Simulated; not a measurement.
## K_Zn in KZnF3 (Pm-3m), charge 0

How does the lattice of KZnF3 (Pm-3m) respond to K_Zn at charge 0, and which states lie at the filling edge? The model is a cell of 40 host atoms with 1 Zn taken out and 1 K put in.

Method: plane-wave PAW DFT, PBEsol; relaxation and single points of a defect supercell.

## Step 1: The structure

The cell holds 40 atoms: 9 K, 7 Zn and 24 F. Its edges and angles: a = 8.104 Å, b = 8.104 Å, c = 8.104 Å, α = 90.0°, β = 90.0°, γ = 90.0°. It derives from KZnF3 (space group Pm-3m). Nearest the centre at fractional (0.750, 0.250, 0.250): K22 at 0.00 Å, F23 at 2.03 Å, F3 at 2.03 Å, F24 at 2.03 Å, F25 at 2.03 Å, F34 at 2.03 Å, F30 at 2.03 Å, K26 at 3.51 Å.

As a file:

```xyz
40
Lattice="8.1038 0.0000 0.0000 0.0000 8.1038 0.0000 0.0000 0.0000 8.1038" Properties=species:S:1:pos:R:3 pbc="T T T"
K     0.0000    0.0000    0.0000
Zn    2.0260    2.0260    2.0260
F     0.0000    2.0260    2.0260
F     2.0260    0.0000    2.0260
F     2.0260    2.0260    0.0000
K     0.0000    0.0000    4.0519
Zn    2.0260    2.0260    6.0779
F     0.0000    2.0260    6.0779
F     2.0260    0.0000    6.0779
F     2.0260    2.0260    4.0519
K     0.0000    4.0519    0.0000
Zn    2.0260    6.0779    2.0260
F     0.0000    6.0779    2.0260
F     2.0260    4.0519    2.0260
F     2.0260    6.0779    0.0000
K     0.0000    4.0519    4.0519
Zn    2.0260    6.0779    6.0779
F     0.0000    6.0779    6.0779
F     2.0260    4.0519    6.0779
F     2.0260    6.0779    4.0519
K     4.0519    0.0000    0.0000
K     6.0779    2.0260    2.0260
F     4.0519    2.0260    2.0260
F     6.0779    0.0000    2.0260
F     6.0779    2.0260    0.0000
K     4.0519    0.0000    4.0519
Zn    6.0779    2.0260    6.0779
F     4.0519    2.0260    6.0779
F     6.0779    0.0000    6.0779
F     6.0779    2.0260    4.0519
K     4.0519    4.0519    0.0000
Zn    6.0779    6.0779    2.0260
F     4.0519    6.0779    2.0260
F     6.0779    4.0519    2.0260
F     6.0779    6.0779    0.0000
K     4.0519    4.0519    4.0519
Zn    6.0779    6.0779    6.0779
F     4.0519    6.0779    6.0779
F     6.0779    4.0519    6.0779
F     6.0779    6.0779    4.0519
```

Known beforehand: the electronic dielectric constant, 2.43, and the static one, 9.94, computed on the host (DFPT, PBEsol).

The cell's shortest repeat is 8.1 Å.

The run is spin-polarised, with the moment locked to 1 μB.

## Step 2: Relaxation, PBEsol

Each atom starts 0.05 Å or so off its site in a random direction: a symmetric start keeps its symmetry, and would miss off-centre moves and Jahn–Teller distortions. Forces are taken at the zone centre alone. The electron count is odd, so at least one spin is unpaired; this run locks the moment at 1 μB.

A first try with fixed occupations did not converge (60 cycles in all, 75 s). This run has a Fermi–Dirac width of 0.01 eV.

The input, q0_M1.relax_smeared/input.yaml:

```yaml
crystal:
  lattice:
    - [4.05191449, 0.0, 0.0]
    - [0.0, 4.05191449, 0.0]
    - [0.0, 0.0, 4.05191449]
  atoms:
    - { symbol: K, position: [0.0, 0.0, 0.0] }
    - { symbol: Zn, position: [0.5, 0.5, 0.5] }
    - { symbol: F, position: [0.0, 0.5, 0.5] }
    - { symbol: F, position: [0.5, 0.0, 0.5] }
    - { symbol: F, position: [0.5, 0.5, 0.0] }
  supercell: [2, 2, 2]
  defects: [{ substitution: { at: 21, symbol: K } }]
basis:
  ecutwfc: 420
  xc_grid: 2
hamiltonian:
  xc: pbesol
kpoints:
  mp_grid: { grid: [1, 1, 1] }
magnetization:
  spin_polarized: true
  initial_magnetization: 1
  spin_locking: { lock_magnetization: hard }
scf:
  occupations: { method: fermi_dirac, width: 0.01 }
  max_iter: 60
output:
  forces: true
  charged_corrections: { epsilon: 2.43, static_epsilon: 9.94 }
relax:
  f_tol: 0.02
  max_steps: 80
  random_displacement: { amplitude: 0.05, seed: 2818 }
checkpoint:
  write: "../q0_M1.relax_smeared.run"
  compress: false
  write_wavefunctions: true
  write_every: 100000
```

Command:

```console
$ dft run input.yaml --threads 2 --pin off --max-ram 3768MiB --backend cpu --events-out ev --progress --plain --runs-dir out
```

Numbers of over 12 decimals in the logs are rounded to 6 here.

Log:

```text
[... repeated set-up lines and file paths are left out, and long positions are rounded to six places ...]
Engine: dft, aarch64-unknown-linux-gnu
Pseudopotentials: kind: paw
Pseudopotential: K, paw, valence charge 9, recommended cutoff 420 eV (normal), K.paw
Pseudopotential: Zn, paw, valence charge 12, recommended cutoff 420 eV (normal), Zn.paw
Pseudopotential: F, paw, valence charge 7, recommended cutoff 420 eV (normal), F.paw
Functional definition: PBEsol
  exchange = pbesol_x
  correlation = pbesol_c
Crystal: 40 atoms, lattice volume = 532.195 Å³
Basis set: ecut = 420 eV, 10395 PW (Γ), exchange–correlation on 120×120×120 points (8 copies of the dense FFT grid, shifted against one another)
Bands: 207, of which v1, the nominal top of the filled ones, is band 167 counted from 1 (166 counted from 0)
Symmetry: 1 space group operations
k-points: 1
Non-local potential: K, projectors of the file, l = 0: 3, l = 1: 2, l = 2: 2
Non-local potential: Zn, projectors of the file, l = 0: 2, l = 1: 2, l = 2: 3, l = 3: 1
Non-local potential: F, projectors of the file, l = 0: 2, l = 1: 2, l = 2: 1
PAW form: soft (Blöchl's): semilocal exchange-correlation on the pseudo side does not see the compensation charge
PAW frozen core: K, regenerated for the run's functional, and the local potential with it (the file was generated under x = pbe(κ = 0.804, μ = 0.219515), c = pbe(β = 0.066725))
PAW frozen core: Zn, regenerated for the run's functional, and the local potential with it (the file was generated under x = pbe(κ = 0.804, μ = 0.219515), c = pbe(β = 0.066725))
PAW frozen core: F, regenerated for the run's functional, and the local potential with it (the file was generated under x = pbe(κ = 0.804, μ = 0.219515), c = pbe(β = 0.066725))
PAW one-centre angular grid: K, 110 points (default); XC on 64 Gauss nodes
PAW one-centre angular grid: Zn, 590 points (default); XC on 64 Gauss nodes
PAW one-centre angular grid: F, 110 points (default); XC on 64 Gauss nodes
Initial density: superposition of atomic densities (chi_scale 0.1, normalization cell, long waves kept (reshape's long-wave potential 0.04 eV rms))
Starting moments: Σ|m| = 1 μB on 40 of 40 sites
Initial wavefunctions: pseudopotential atomic-orbital guess
Functional: x = pbesol(κ = 0.804, μ = 0.123457), c = pbesol(β = 0.046)
SCF iter   1: F=—  HF=-55900.326473 eV  |F-HF|=—  |Δ(HF+E_count)|=         —  Δρ=9.62e-2 (↑9.13e-2 ↓9.62e-2)  dr2=1.47e2  dr2_m=2.01e-1  M=1.000 μB ∫|m|=1.069 μB  β_m=0.30  ethr=3.10e-3  ⟨swp⟩=6.0  Hψ=1590  notcnv=0  defer=55
preconditioner: auto → Resta (q_TF=auto, 2.523 Å⁻¹)  ε∞=4.4  [insulator: Δε(μ)=0.048 eV  Ē_g=15.501 eV  σ=0.010 eV  W_gap=0.83  n_scr=146 (ndim 8)  ℏωp=28.6 eV  f_vac=0.005  D(μ)=15.45/eV (n_scr^D=92)  ε∞_Penn≈4.4]
spin=Collinear: Resta preconditioning applied to the charge; magnetization (m = ρ↑ − ρ↓) channel mixes plain (no charge-response kernel on spin).
SCF iter   2: F=—  HF=-55863.221752 eV  |F-HF|=—  |Δ(HF+E_count)|=    3.71e1  Δρ=3.88e-2 (↑3.66e-2 ↓3.88e-2)  dr2=3.11e1  dr2_m=1.42e-1  M=1.000 μB ∫|m|=1.083 μB  β_m=0.38  ethr=3.10e-3  ⟨swp⟩=3.0  Hψ=820  notcnv=0  defer=68
SCF iter   3: F=—  HF=-55853.506604 eV  |F-HF|=—  |Δ(HF+E_count)|=    9.72e0  Δρ=2.07e-2 (↑1.56e-2 ↓2.07e-2)  dr2=8.22e0  dr2_m=2.20e-1  M=1.000 μB ∫|m|=1.134 μB  β_m=0.50  ethr=3.10e-3  ⟨swp⟩=3.0  Hψ=826  notcnv=0  defer=72
SCF iter   4: F=—  HF=-55851.425555 eV  |F-HF|=—  |Δ(HF+E_count)|=    2.08e0  Δρ=1.90e-2 (↑8.87e-3 ↓1.90e-2)  dr2=3.89e0  dr2_m=2.63e-1  M=1.000 μB ∫|m|=1.146 μB  β_m=0.48  ethr=2.47e-3  ⟨swp⟩=3.5  Hψ=688  notcnv=0  defer=72
SCF iter   5: F=—  HF=-55850.638809 eV  |F-HF|=—  |Δ(HF+E_count)|=   7.87e-1  Δρ=1.75e-2 (↑4.71e-3 ↓1.75e-2)  dr2=1.89e0  dr2_m=3.24e-1  M=1.000 μB ∫|m|=1.154 μB  β_m=0.47  ethr=1.17e-3  ⟨swp⟩=4.0  Hψ=560  notcnv=0  defer=72
SCF iter   6: F=—  HF=-55850.624238 eV  |F-HF|=—  |Δ(HF+E_count)|=   1.46e-2  Δρ=1.55e-2 (↑4.12e-3 ↓1.55e-2)  dr2=1.84e0  dr2_m=2.48e-1  M=1.000 μB ∫|m|=1.151 μB  β_m=0.45  ethr=5.67e-4  ⟨swp⟩=2.5  Hψ=694  notcnv=0  defer=72
SCF iter   7: F=—  HF=-55850.629252 eV  |F-HF|=—  |Δ(HF+E_count)|=   5.01e-3  Δρ=1.43e-2 (↑3.59e-3 ↓1.43e-2)  dr2=1.49e0  dr2_m=1.92e-1  M=1.000 μB ∫|m|=1.146 μB  β_m=0.37  ethr=5.51e-4  ⟨swp⟩=3.0  Hψ=362  notcnv=0  defer=72
SCF iter   8: F=—  HF=-55850.507436 eV  |F-HF|=—  |Δ(HF+E_count)|=   1.22e-1  Δρ=1.02e-2 (↑2.25e-3 ↓1.02e-2)  dr2=7.05e-1  dr2_m=1.06e-1  M=1.000 μB ∫|m|=1.134 μB  β_m=0.35  ethr=4.46e-4  ⟨swp⟩=3.0  Hψ=370  notcnv=0  defer=72
SCF iter   9: F=—  HF=-55850.485528 eV  |F-HF|=—  |Δ(HF+E_count)|=   2.19e-2  Δρ=1.03e-2 (↑1.59e-3 ↓1.03e-2)  dr2=7.80e-1  dr2_m=1.20e-1  M=1.000 μB ∫|m|=1.129 μB  β_m=0.39  ethr=2.12e-4  ⟨swp⟩=2.0  Hψ=486  notcnv=0  defer=72
SCF iter  10: F=—  HF=-55850.464716 eV  |F-HF|=—  |Δ(HF+E_count)|=   2.08e-2  Δρ=7.30e-3 (↑1.32e-3 ↓7.30e-3)  dr2=3.50e-1  dr2_m=6.12e-2  M=1.000 μB ∫|m|=1.109 μB  β_m=0.31  ethr=2.12e-4  ⟨swp⟩=3.0  Hψ=356  notcnv=0  defer=72
SCF iter  11: F=—  HF=-55850.456038 eV  |F-HF|=—  |Δ(HF+E_count)|=   8.68e-3  Δρ=6.16e-3 (↑9.05e-4 ↓6.16e-3)  dr2=2.29e-1  dr2_m=4.38e-2  M=1.000 μB ∫|m|=1.115 μB  β_m=0.26  ethr=1.05e-4  ⟨swp⟩=2.0  Hψ=349  notcnv=0  defer=72
SCF iter  12: F=—  HF=-55850.450238 eV  |F-HF|=—  |Δ(HF+E_count)|=   5.80e-3  Δρ=6.52e-3 (↑6.65e-4 ↓6.52e-3)  dr2=2.68e-1  dr2_m=5.05e-2  M=1.000 μB ∫|m|=1.104 μB  β_m=0.25  ethr=6.86e-5  ⟨swp⟩=2.0  Hψ=483  notcnv=0  defer=72
SCF iter  13: F=—  HF=-55850.445929 eV  |F-HF|=—  |Δ(HF+E_count)|=   4.31e-3  Δρ=1.85e-3 (↑4.05e-4 ↓1.85e-3)  dr2=1.65e-2  dr2_m=4.61e-3  M=1.000 μB ∫|m|=1.100 μB  β_m=0.27  ethr=6.86e-5  ⟨swp⟩=1.5  Hψ=343  notcnv=0  defer=72
SCF iter  14: F=—  HF=-55850.447347 eV  |F-HF|=—  |Δ(HF+E_count)|=   1.42e-3  Δρ=2.99e-3 (↑4.40e-4 ↓2.99e-3)  dr2=5.92e-2  dr2_m=9.51e-3  M=1.000 μB ∫|m|=1.102 μB  β_m=0.27  ethr=4.96e-6  ⟨swp⟩=3.0  Hψ=384  notcnv=0  defer=72
SCF iter  15: F=—  HF=-55850.445784 eV  |F-HF|=—  |Δ(HF+E_count)|=   1.56e-3  Δρ=2.08e-3 (↑2.92e-4 ↓2.08e-3)  dr2=2.85e-2  dr2_m=4.94e-3  M=1.000 μB ∫|m|=1.098 μB  β_m=0.26  ethr=4.96e-6  ⟨swp⟩=2.0  Hψ=377  notcnv=0  defer=72
SCF iter  16: F=—  HF=-55850.445495 eV  |F-HF|=—  |Δ(HF+E_count)|=   2.88e-4  Δρ=1.65e-3 (↑1.90e-4 ↓1.65e-3)  dr2=1.85e-2  dr2_m=3.32e-3  M=1.000 μB ∫|m|=1.099 μB  β_m=0.20  ethr=4.96e-6  ⟨swp⟩=2.5  Hψ=346  notcnv=0  defer=72
SCF iter  17: F=—  HF=-55850.445272 eV  |F-HF|=—  |Δ(HF+E_count)|=   2.23e-4  Δρ=9.09e-4 (↑1.34e-4 ↓9.09e-4)  dr2=5.26e-3  dr2_m=9.81e-4  M=1.000 μB ∫|m|=1.098 μB  β_m=0.23  ethr=4.96e-6  ⟨swp⟩=1.5  Hψ=343  notcnv=0  defer=72
[...]
SCF iter  18: F=—  HF=-55854.144048 eV  |F-HF|=—  |Δ(HF+E_count)|=   9.66e-9  Δρ=5.12e-6 (↑9.82e-7 ↓5.12e-6)  dr2=1.50e-7  dr2_m=3.00e-8  M=1.000 μB ∫|m|=1.107 μB  β_m=0.30  ethr=3.56e-11  ⟨swp⟩=2.0  Hψ=443  notcnv=0  defer=72
SCF iter  19: F=-55854.144048 eV  HF=-55854.144048 eV  |F-HF|=3.46e-9  |Δ(HF+E_count)|=   3.22e-9  Δρ=1.10e-6 (↑6.79e-7 ↓1.10e-6)  dr2=9.73e-9  dr2_m=9.76e-10  M=1.000 μB ∫|m|=1.107 μB  ethr=3.00e-11  ⟨swp⟩=3.0  Hψ=855  notcnv=0
SCF 10 converged in 19 iterations: F = -55854.144048 eV  dr2 = 9.73e-9
relax step  10: F+E_penalty+E_count = -55854.14404836 eV  Δ(F+E_penalty+E_count) = -3.945e-4 eV  max|allowed force component| = 9.618e-3 eV/Å  Δτ_max = 0.0334 Å  (19 SCF iters, accepted)
NSCF: frozen V_eff on 1 k-points
the band table was solved once a step of the walk had ended and its energy, with any forces and stress, was formed, with the checks that follow a solve (1674 applications of the Hamiltonian). They found nothing against the state; [...]
SCF converged after 19 iterations
Stability checked in part: among states of this total moment the steps that led to this state did not find it unstable. No probe was made; neither looks for a lower state of another moment (fixed_total_moment; see scf.lower_state_search)
Magnetization: 1.0000 μB (167.0000 up, 166.0000 down)
Absolute magnetization: 1.1083 μB (∫|ρ↑−ρ↓|, with the PAW one-centre terms)
Spin contamination: 0.0004 ħ² per cell (⟨S²⟩ above its minimum at these occupations)
Per-site moments (μB) at R_I (Å): [(-0.000188767, 1.084100), (0.089169, 0.753546), (0.040267, 0.753546), [... 37 left out ...]
Free energy (F): -55854.144048 eV
Harris-Foulkes:  -55854.144048 eV  (|F-HF|=3.46e-9)
Internal energy: -55854.129919 eV  (E = F + TS)
E sigma→0 (E₀):  -55854.136984 eV
Entropy (-TS):   -0.014129 eV (-0.353 meV/atom)
Fermi energy:    3.984484 (↑ 6.160914, ↓ 3.984483) eV
--- Per-component energies (eV) ---
  E_band       = -1319.283716
  E_kinetic    = 8168.945602
  E_local      = -31373.549154  (includes V_loc(G=0)·N_el)
  E_nonlocal   = 6254.687313
  E_hartree    = 12297.554139
  E_xc         = -4038.957197
  E_vxc        = -4277.294626  (∫ρ·V_xc dr)
  E_paw        = -24083.027165  (= ΣΔE_a)
  E_vpaw       = -4687.227426  (= ΣTr[D̂ρ^β])
  E_aug_tail   = 0.045903  (compensation charges beyond the density's cutoff)
  E_ewald      = -23087.400434
  E_core_change = 7.571074  (= ΣΔE_core)
  E_smearing   = -0.014129  (= −TS)
  E_closure    = -0.000000  (closes the sum)
  Σ components = -55854.144048   (vs F -55854.144048, Δ=0.00e0)
--- Forces (eV/Å), atoms counted from 1 ---
  atom   1  K      0.00867611     0.00302479     0.00024417
  atom   2  Zn     0.00287508     0.00175760    -0.00048480
  atom   3  F      0.00676237     0.00018623     0.00571842
  atom   4  F     -0.00143516    -0.00176520     0.00044597
  atom   5  F     -0.00234261     0.00014356    -0.00376317
  atom   6  K      0.00389253    -0.00143404    -0.00042898
  atom   7  Zn     0.00004684    -0.00099209     0.00011887
  atom   8  F     -0.00127186     0.00008116    -0.00085184
  atom   9  F      0.00102923    -0.00082599     0.00023944
  atom  10  F      0.00193114    -0.00007838     0.00343577
  atom  11  K      0.00598249    -0.00072515     0.00345230
  atom  12  Zn    -0.00065883    -0.00187875    -0.00015652
  atom  13  F     -0.00007353    -0.00018633    -0.00134915
  atom  14  F      0.00099067     0.00151246    -0.00010156
  atom  15  F     -0.00035468    -0.00026441    -0.00065063
  atom  16  K      0.00480270     0.00108275    -0.00289899
  atom  17  Zn    -0.00223151     0.00128343    -0.00142291
  atom  18  F     -0.00176805     0.00036821     0.00128300
  atom  19  F     -0.00053944     0.00015047     0.00129926
  atom  20  F      0.00050329     0.00033663     0.00143772
  atom  21  K     -0.00597859    -0.00013277     0.00114763
  atom  22  K      0.00073548     0.00122109    -0.00014933
  atom  23  F     -0.00961785    -0.00059854    -0.00501363
  atom  24  F      0.00219058    -0.00320620    -0.00202732
  atom  25  F     -0.00160185     0.00235590     0.00142455
  atom  26  K     -0.00456276     0.00077826    -0.00061894
  atom  27  Zn     0.00122762    -0.00367163    -0.00174614
  atom  28  F      0.00054644     0.00023667    -0.00056313
  atom  29  F     -0.00132964     0.00020752     0.00029384
  atom  30  F      0.00162122     0.00029148     0.00005862
  atom  31  K     -0.00504043     0.00007598     0.00318390
  atom  32  Zn     0.00010800    -0.00078731     0.00111973
  atom  33  F      0.00045198     0.00145289     0.00049348
  atom  34  F     -0.00229585     0.00208701     0.00257588
  atom  35  F     -0.00046567    -0.00132833    -0.00114826
  atom  36  K     -0.00752882    -0.00289882    -0.00184816
  atom  37  Zn     0.00195491     0.00176730    -0.00110273
  atom  38  F      0.00172856    -0.00101211    -0.00053742
  atom  39  F      0.00088970     0.00078882    -0.00118249
  atom  40  F      0.00015128     0.00059541     0.00007692
  max |Σ_I F_I| component: 3.40e-6 eV/Å
--- Band table (eV) ---
  k-point 0 ↑: bands = ["-22.6558", "-22.6505", "-22.5854", "-22.5828", [... 199 left out ...] "15.2437", "15.2665", "15.2953", "15.4133"]
  k-point 0 ↓: bands = ["-22.6558", "-22.6507", "-22.5855", "-22.5829", [... 199 left out ...] "15.2487", "15.2685", "15.3002", "15.4186"]
--- Relaxed structure (10 steps of the walk, 10 accepted, 0 SCFs on fresh bases) ---
  F+E_penalty+E_count = -55854.14404836 eV   max|allowed force component| = 9.618e-3 eV/Å
  atoms:
    - { symbol: K, position: [0.001852, -0.000159, -0.001314] }
    - { symbol: Zn, position: [0.250473, 0.249144, 0.249515] }
    - { symbol: F, position: [0.032014, 0.266661, 0.196754] }
    - { symbol: F, position: [0.233439, -0.006165, 0.247499] }
    - { symbol: F, position: [0.292269, 0.247936, -0.006116] }
    - { symbol: K, position: [0.007145, -0.004353, 0.508364] }
    - { symbol: Zn, position: [0.250513, 0.249163, 0.749542] }
    - { symbol: F, position: [0.006513, 0.247916, 0.786615] }
    - { symbol: F, position: [0.250319, -0.002494, 0.750463] }
    - { symbol: F, position: [0.208816, 0.250385, 0.505168] }
    - { symbol: K, position: [0.004077, 0.511320, -0.005873] }
    - { symbol: Zn, position: [0.250490, 0.749161, 0.249526] }
    - { symbol: F, position: [0.005846, 0.733535, 0.250424] }
    - { symbol: F, position: [0.267555, 0.504477, 0.251507] }
    - { symbol: F, position: [0.248308, 0.747966, -0.002163] }
    - { symbol: K, position: [0.012920, 0.510242, 0.502977] }
    - { symbol: Zn, position: [0.250514, 0.749172, 0.749526] }
    - { symbol: F, position: [0.002160, 0.749272, 0.747364] }
    - { symbol: F, position: [0.250690, 0.500836, 0.748483] }
    - { symbol: F, position: [0.252680, 0.750361, 0.501189] }
    - { symbol: K, position: [0.488099, -0.011989, -0.003798] }
    - { symbol: K, position: [0.750482, 0.249184, 0.249527] }
    - { symbol: F, position: [0.468975, 0.231670, 0.302203] }
    - { symbol: F, position: [0.766913, -0.032347, 0.302076] }
    - { symbol: F, position: [0.710887, 0.205343, -0.032794] }
    - { symbol: K, position: [0.496889, -0.012969, 0.504806] }
    - { symbol: Zn, position: [0.750499, 0.249171, 0.749560] }
    - { symbol: F, position: [0.494545, 0.250451, 0.712537] }
    - { symbol: F, position: [0.752916, -0.006868, 0.711337] }
    - { symbol: F, position: [0.790263, 0.292642, 0.531860] }
    - { symbol: K, position: [0.493835, 0.502755, -0.009447] }
    - { symbol: Zn, position: [0.750498, 0.749146, 0.249498] }
    - { symbol: F, position: [0.495136, 0.764695, 0.248673] }
    - { symbol: F, position: [0.734074, 0.530673, 0.196791] }
    - { symbol: F, position: [0.753331, 0.791544, -0.006224] }
    - { symbol: K, position: [0.499001, 0.498467, 0.500392] }
    - { symbol: Zn, position: [0.750478, 0.749135, 0.749509] }
    - { symbol: F, position: [0.498836, 0.749039, 0.751631] }
    - { symbol: F, position: [0.748094, 0.505105, 0.787687] }
    - { symbol: F, position: [0.747642, 0.706720, 0.505235] }
```

Elapsed: 5.3 min, on 2 threads of Arm Neoverse N1, shared host; peak memory 0.97 GiB; 10 min of CPU time.

The steps of the relaxation:

```csv
step,energy less that of the first step (eV),largest force component (eV/Å)
1,0.0000,5.2978
2,-2.4945,2.3583
3,-3.3481,0.1435
4,-3.4373,0.1642
5,-3.5798,0.1738
6,-3.6211,0.2620
7,-3.6934,0.0330
8,-3.6934,0.0326
9,-3.6972,0.0051
10,-3.6976,0.0096
```

The atoms that moved most (Å, from the sites as typed, ahead of the random displacement, the mean shift of all atoms taken out):

```csv
atom,dx,dy,dz,length
F25,-0.321,-0.355,-0.262,0.546
F30,0.322,0.352,0.262,0.545
F3,0.255,0.142,-0.428,0.518
F23,-0.255,-0.142,0.427,0.517
F34,-0.133,0.255,-0.427,0.515
F24,0.133,-0.255,0.426,0.514
F40,-0.023,-0.344,0.046,0.348
F35,0.023,0.344,-0.046,0.347
```

Final coordinates:

```xyz
40
Lattice="8.1038 0.0000 0.0000 0.0000 8.1038 0.0000 0.0000 0.0000 8.1038" Properties=species:S:1:pos:R:3 pbc="T T T"
K     0.0150   -0.0013   -0.0106
Zn    2.0298    2.0190    2.0220
F     0.2594    2.1610    1.5945
F     1.8917   -0.0500    2.0057
F     2.3685    2.0092   -0.0496
K     0.0579   -0.0353    4.1197
Zn    2.0301    2.0192    6.0742
F     0.0528    2.0091    6.3746
F     2.0285   -0.0202    6.0816
F     1.6922    2.0291    4.0938
K     0.0330    4.1436   -0.0476
Zn    2.0299    6.0711    2.0221
F     0.0474    5.9444    2.0294
F     2.1682    4.0882    2.0382
F     2.0122    6.0614   -0.0175
K     0.1047    4.1349    4.0760
Zn    2.0301    6.0712    6.0740
F     0.0175    6.0720    6.0565
F     2.0316    4.0587    6.0656
F     2.0477    6.0808    4.0616
K     3.9555   -0.0972   -0.0308
K     6.0818    2.0193    2.0221
F     3.8005    1.8774    2.4490
F     6.2149   -0.2621    2.4480
F     5.7609    1.6641   -0.2658
K     4.0267   -0.1051    4.0909
Zn    6.0819    2.0192    6.0743
F     4.0077    2.0296    5.7743
F     6.1015   -0.0557    5.7645
F     6.4042    2.3715    4.3101
K     4.0020    4.0742   -0.0766
Zn    6.0819    6.0710    2.0219
F     4.0125    6.1970    2.0152
F     5.9488    4.3005    1.5948
F     6.1049    6.4145   -0.0504
K     4.0438    4.0395    4.0551
Zn    6.0817    6.0709    6.0739
F     4.0425    6.0701    6.0911
F     6.0624    4.0933    6.3833
F     6.0588    5.7271    4.0943
```

The largest force component ends at 0.0096 eV/Å, within the tolerance of 0.02 eV/Å. The energy fell by 3.70 eV, counted from the randomly displaced start.

Neighbours of K22 at the end:

```csv
atom,distance (Å)
F34,2.325
F24,2.325
F23,2.325
F3,2.326
F30,2.337
F25,2.337
K1,3.516
K36,3.517
```

(Part 1 of 2 ends here.)

[Logs are printed without paths, hosts, clocks, repeated set-up lines and the standing remarks that a program may print on its own settings, such as how far it seeks lower states.]

[Hosts, paths, dates, database ids (printed as entryN), source tags and the programs' standing remarks are cut or masked in the printed files.]

[A defect's name tells the site on which it was built; relaxed atoms can leave that site.]

[For some hosts the program warned that the k-mesh of the response run may be too coarse for force constants and the static dielectric constant; such warnings are not shown here.]
